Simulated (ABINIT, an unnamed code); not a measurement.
# AlOCl (Pmmn): changed settings of a GW run in ABINIT

Aim: change inputs of a GW run on AlOCl (Pmmn) and see what moves.

Program: ABINIT 10.8.3. Level of theory: PBEsol and many-body steps on it, plane waves. Results are calculated unless marked as measured.

**1. Starting point**

The structure is orthorhombic, space group Pmmn (No. 59). Conventional cell: a = 3.141 Å, b = 3.619 Å, c = 7.926 Å, α = 90.00°, β = 90.00°, γ = 90.00°. Nearest to Al lie 4 O at 1.86 to 1.98 Å and 2 Cl at 2.29 Å. Nearest to Cl lie 2 Al at 2.29 Å. Nearest to O lie 4 Al at 1.86 to 1.98 Å. Farther neighbours and most contacts between anions are not listed.

Structure file:

```cif
data_structure
_symmetry_space_group_name_H-M 'P 1'
_symmetry_Int_Tables_number 1
_cell_length_a 3.1414
_cell_length_b 3.6190
_cell_length_c 7.9260
_cell_angle_alpha 90.000
_cell_angle_beta 90.000
_cell_angle_gamma 90.000
_cell_volume 90.11
loop_
_atom_site_label
_atom_site_type_symbol
_atom_site_fract_x
_atom_site_fract_y
_atom_site_fract_z
_atom_site_occupancy
Al1 Al 0.50000 0.00000 0.89637 1
Al2 Al 0.00000 0.50000 0.10363 1
Cl3 Cl 0.00000 0.00000 0.68555 1
Cl4 Cl 0.50000 0.50000 0.31445 1
O5 O 0.50000 0.50000 0.95139 1
O6 O 0.00000 0.00000 0.04861 1
```

The cell and positions are those that the Materials Project relaxed with its own functionals (PBE, PBE+U or r2SCAN), kept fixed.

**2. Screening, 4×4×2 mesh, 125 bands, screening to 141.5 eV**

This step: ABINIT 10.8.3; RPA screening on PBEsol, plane waves, norm-conserving pseudopotentials.

The RPA dielectric matrix is built and inverted for each q.

File run.abi:

```
acell 3*1.0 Angstrom
rprim 
  3.141440150000 0.000000000000 0.000000000000
  0.000000000000 3.619023340000 0.000000000000
  0.000000000000 0.000000000000 7.925986600000
ntypat 3
znucl 13 17 8
natom 6
typat 1 1 2 2 3 3
xred 
  0.500000000000 0.000000000000 0.896373420000
  0.000000000000 0.500000000000 0.103626580000
  0.000000000000 0.000000000000 0.685550880000
  0.500000000000 0.500000000000 0.314449120000
  0.500000000000 0.500000000000 0.951388750000
  0.000000000000 0.000000000000 0.048611250000
pp_dirpath "pseudos"
pseudos "Al.upf, Cl.upf, O.upf"
ecut 36
ngkpt 4 4 2
nshiftk 1
shiftk 0 0 0
kptopt 1
chksymbreak 0
istwfk *1
occopt 1
irdwfk 1
optdriver 3
nband 125
ecuteps 5.2
inclvkb 2
awtr 1
symchi 1
indata_prefix "in"
outdata_prefix "out"
tmpdata_prefix "tmp"
```

On the command line:

```sh
OMP_NUM_THREADS=1 mpirun -n 4 abinit run.abi > log
```

Log:

```text
.Version 10.8.3 of ABINIT. v10.8.2 released Aug 2026.

 Symmetries : space group Pm m n (# 59); Bravais oP (primitive ortho.)
[... echo of the input left out ...]
== DATASET  1 ==================================================================
-   mpi_nproc: 4, omp_nthreads: 1 (-1 if OMP is not activated)

--- !DatasetInfo
iteration_state: {dtset: 1, }
dimensions: {natom: 6, nkpt: 18, mband: 125, nsppol: 1, nspinor: 1, nspden: 1, mpw: 6344, }
cutoff_energies: {ecut:  36.0, pawecutdg:  -1.0, }
electrons: {nelect:   3.20000000E+01, charge:   0.00000000E+00, occopt:   1.00000000E+00, tsmear:   1.00000000E-02, }

 SCREENING: Calculation of the susceptibility and dielectric matrices

 Based on a program developped by R.W. Godby, V. Olevano, G. Onida, and L. Reining.
 Incorporated in ABINIT by V. Olevano, G.-M. Rignanese, and M. Torrent.
.Using double precision arithmetic ; gwpc =  8

[... cell and pseudopotentials left out ...]
--------------------------------------------------------------------------------

 ==== K-mesh for the wavefunctions ====
 Number of points in the irreducible wedge :    18
[... list of points left out ...]
 Together with  8 symmetry operations and time-reversal symmetry
 yields    32 points in the full Brillouin Zone.

 ==== Q-mesh for the screening function ====
 Number of points in the irreducible wedge :    18
[... list of points left out ...]
 Together with  8 symmetry operations and time-reversal symmetry
 yields    32 points in the full Brillouin Zone.

 setmesh: FFT mesh size selected  =    30x   30x   60
          total number of points  =        54000

 vcoul_init : cutoff-mode = AUXILIARY_FUNCTION
 q-points for optical limit:   1
     1)      0.000010    0.000020    0.000030

- screening: taking advantage of time-reversal symmetry
- Maximum band index for partially occupied states nbvw = 16
- Remaining bands to be divided among processors   nbcw = 109
- Number of bands treated by each node ~27

 Number of electrons calculated from density =   32.0000; Expected =   32.0000
 average of density, n =  0.052624
 r_s =    1.6554
 omega_plasma =   22.1282 [eV]

 calculating chi0 at frequencies [eV] :
  1    0.000000E+00    0.000000E+00
  2    0.000000E+00    2.212817E+01

--------------------------------------------------------------------------------
  q-point number  1        q = ( 0.000000, 0.000000, 0.000000) [r.l.u.]
--------------------------------------------------------------------------------
[... chi0 elements left out ...]
 For q-point:  0.000010 0.000020 0.000030
  dielectric constant =   2.8504
  dielectric constant without local fields =   3.3261

  Average fulfillment of the sum rule on Im[epsilon] for q-point    1 :     68.00  [%]
[... wings left out ...]
  q-point number  2        q = ( 0.250000, 0.000000, 0.000000) [r.l.u.]
--------------------------------------------------------------------------------
[... chi0 elements left out ...]
  Average fulfillment of the sum rule on Im[epsilon] for q-point    2 :     72.28  [%]

 [... 16 further q-points ...]
```

Wall time 4.1 min (4 MPI ranks of Arm Neoverse V1, shared host); peak memory 3.3 GiB; 17 min of CPU time.

Numbers from this step:

- ε∞ with local fields, on this mesh, along the program's q direction: 2.850
- the same without local fields: 3.326
- plasma frequency: 22.13 eV
- plane waves in the screening matrix: 339

Local fields lower ε∞ by 14 %. On a Γ-centred mesh this coarse the value itself is usually too large, while a short band sum pulls it down.

**3. Base**

The self-energy is evaluated for the states that the input lists, and the levels follow from it, in one-shot runs by the linearised quasiparticle equation.

This step: G0W0 on PBEsol, plane waves, norm-conserving pseudopotentials.

run.abi: that of step 2 with these lines changed.

```diff
@@ -27,8 +27,17 @@
 irdwfk 1
-optdriver 3
+optdriver 4
 nband 125
+gwcalctyp 0
+ecutsigx 36
+symsigma 1
+nkptgw 2
+kptgw 
+  0.5000000000 0.0000000000 0.0000000000
+  0.0000000000 0.0000000000 0.0000000000
+bdgw 
+  15 18
+  15 18
 ecuteps 5.2
-inclvkb 2
-awtr 1
-symchi 1
+irdscr 1
+ppmodel 1
 indata_prefix "in"
```

Log:

```text
.Version 10.8.3 of ABINIT. v10.8.2 released Aug 2026.

 Symmetries : space group Pm m n (# 59); Bravais oP (primitive ortho.)
[... echo of the input left out ...]
== DATASET  1 ==================================================================
-   mpi_nproc: 4, omp_nthreads: 1 (-1 if OMP is not activated)

--- !DatasetInfo
iteration_state: {dtset: 1, }
dimensions: {natom: 6, nkpt: 18, mband: 125, nsppol: 1, nspinor: 1, nspden: 1, mpw: 6344, }
cutoff_energies: {ecut:  36.0, pawecutdg:  -1.0, }
electrons: {nelect:   3.20000000E+01, charge:   0.00000000E+00, occopt:   1.00000000E+00, tsmear:   1.00000000E-02, }

 SIGMA: Calculation of the GW corrections

 Based on a program developped by R.W. Godby, V. Olevano, G. Onida, and L. Reining.
 Incorporated in ABINIT by V. Olevano, G.-M. Rignanese, and M. Torrent.
.Using double precision arithmetic ; gwpc =  8

[... cell and pseudopotentials left out ...]
--------------------------------------------------------------------------------

 ==== K-mesh for the wavefunctions ====
 Number of points in the irreducible wedge :    18
[... list of points left out ...]
 Together with  8 symmetry operations and time-reversal symmetry
 yields    32 points in the full Brillouin Zone.

 ==== Q-mesh for screening function ====
 Number of points in the irreducible wedge :    18
[... list of points left out ...]
 Together with  8 symmetry operations and time-reversal symmetry
 yields    32 points in the full Brillouin Zone.

 vcoul_init : cutoff-mode = AUXILIARY_FUNCTION
 q-points for optical limit:   1
     1)      0.000010    0.000020    0.000030
 setmesh: FFT mesh size selected  =    36x   40x   81
          total number of points  =       116640

 Number of electrons calculated from density =   32.0000; Expected =   32.0000
 average of density, n =  0.052624
 r_s =    1.6554
 omega_plasma =   22.1282 [eV]

 === KS Band Gaps ===
  >>>> For spin  1
   Minimum direct gap =   5.9824 [eV], located at k-point      :   0.0000  0.0000  0.0000
   Fundamental gap    =   5.7498 [eV], Top of valence bands at :   0.5000  0.0000  0.0000
                                       Bottom of conduction at :   0.0000  0.0000  0.0000
 SIGMA fundamental parameters:
 PLASMON POLE MODEL  1
 number of plane-waves for SigmaX                 6247
 number of plane-waves for SigmaC and W            339
 number of plane-waves for wavefunctions          6247
 number of bands                                   125
 number of independent spin polarizations            1
 number of spinorial components                      1
 number of k-points in IBZ                          18
 number of q-points in IBZ                          18
 number of symmetry operations                       8
 number of k-points in BZ                           32
 number of q-points in BZ                           32
 number of frequencies for dSigma/dE                 9
 frequency step for dSigma/dE [eV]                0.25
 number of omega for Sigma on real axis              0
 max omega for Sigma on real axis  [eV]           0.00
 zcut for avoiding poles [eV]                     0.10

 EPSILON^-1 parameters (SCR file):
 dimension of the eps^-1 matrix on file            339
 dimension of the eps^-1 matrix used               339
 number of plane-waves for wavefunctions          6247
 number of bands                                   125
 number of q-points in IBZ                          18
 number of frequencies                               2
 number of real frequencies                          1
 number of imag frequencies                          1

 matrix elements of self-energy operator (all in [eV])

 Perturbative Calculation

--- !SelfEnergy_ee
iteration_state: {dtset: 1, }
kpoint     : [   0.500,    0.000,    0.000, ]
spin       : 1
KS_gap     :    6.924
QP_gap     :   10.145
Delta_QP_KS:    3.221
data: !SigmaeeData |
     Band     E0 <VxcDFT>   SigX SigC(E0)      Z dSigC/dE  Sig(E)    E-E0       E
       15   2.194 -14.573 -19.074   2.430   0.816  -0.226 -16.263  -1.690   0.503
       16   2.194 -14.573 -19.074   2.430   0.816  -0.226 -16.263  -1.690   0.503
       17   9.117 -11.582  -6.579  -3.190   0.844  -0.185 -10.051   1.531  10.648
       18   9.117 -11.582  -6.579  -3.190   0.844  -0.185 -10.051   1.531  10.648

--- !SelfEnergy_ee
iteration_state: {dtset: 1, }
kpoint     : [   0.000,    0.000,    0.000, ]
spin       : 1
KS_gap     :    5.982
QP_gap     :    8.678
Delta_QP_KS:    2.695
data: !SigmaeeData |
     Band     E0 <VxcDFT>   SigX SigC(E0)      Z dSigC/dE  Sig(E)    E-E0       E
       15   1.896 -15.169 -19.810   2.679   0.815  -0.228 -16.768  -1.598   0.297
       16   1.961 -15.735 -20.080   2.525   0.817  -0.224 -17.222  -1.487   0.474
       17   7.944 -11.467  -6.713  -3.329   0.848  -0.179 -10.259   1.208   9.151
       18   9.101 -10.147  -4.895  -3.545   0.854  -0.172  -8.690   1.457  10.558

== END DATASET(S) ==============================================================
================================================================================

 -outvars: echo values of variables after computation  --------
           etotal      0.0000000000E+00
            nband         125
             nkpt          18
          spgroup          59
 [... the other variables as echoed above ...]

 Calculation completed.
```

Run time: 32 s. Hardware: 4 MPI ranks; peak memory 2.9 GiB; 2.1 min of CPU time.

This step gave:

```yaml
g0w0_gap_on_the_points_computed: 8.648 eV
starting_gap_on_the_mesh: 5.750 eV
k_of_the_valence_top: 0.5, 0, 0
k_of_the_conduction_bottom: 0, 0, 0
z_at_the_valence_top: 0.816
z_at_the_conduction_bottom: 0.848
least_direct_g0w0_gap_on_the_computed_points: 8.677 eV
```

The gap on the mesh goes from 5.75 eV to 8.65 eV, a correction of +2.90 eV.

(Continued in part 2 of 2.)

[Paths, hosts, dates, memory and timing lines, banners, echoed tables and standing remarks are left out of the program output.]

[Logs are printed without paths, hosts, clocks, repeated set-up lines and the standing remarks that a program may print on its own settings, such as how far it seeks lower states.]

[Runs of the session that timed out or met a known fault of the program may be left out.]

[Hosts, paths, dates, database ids (printed as entryN), source tags and the programs' standing remarks are cut or masked in the printed files.]

[G0W0 gaps are taken among the corrected bands and points alone; a level outside them can change the order at an edge.]

[Where the unnamed code stands beside ABINIT at settings called matched, ABINIT's density can come from a denser mesh and the files from another edition; pairs whose starting gaps differed by over 0.03 eV were left out, so agreement reads better than it is.]
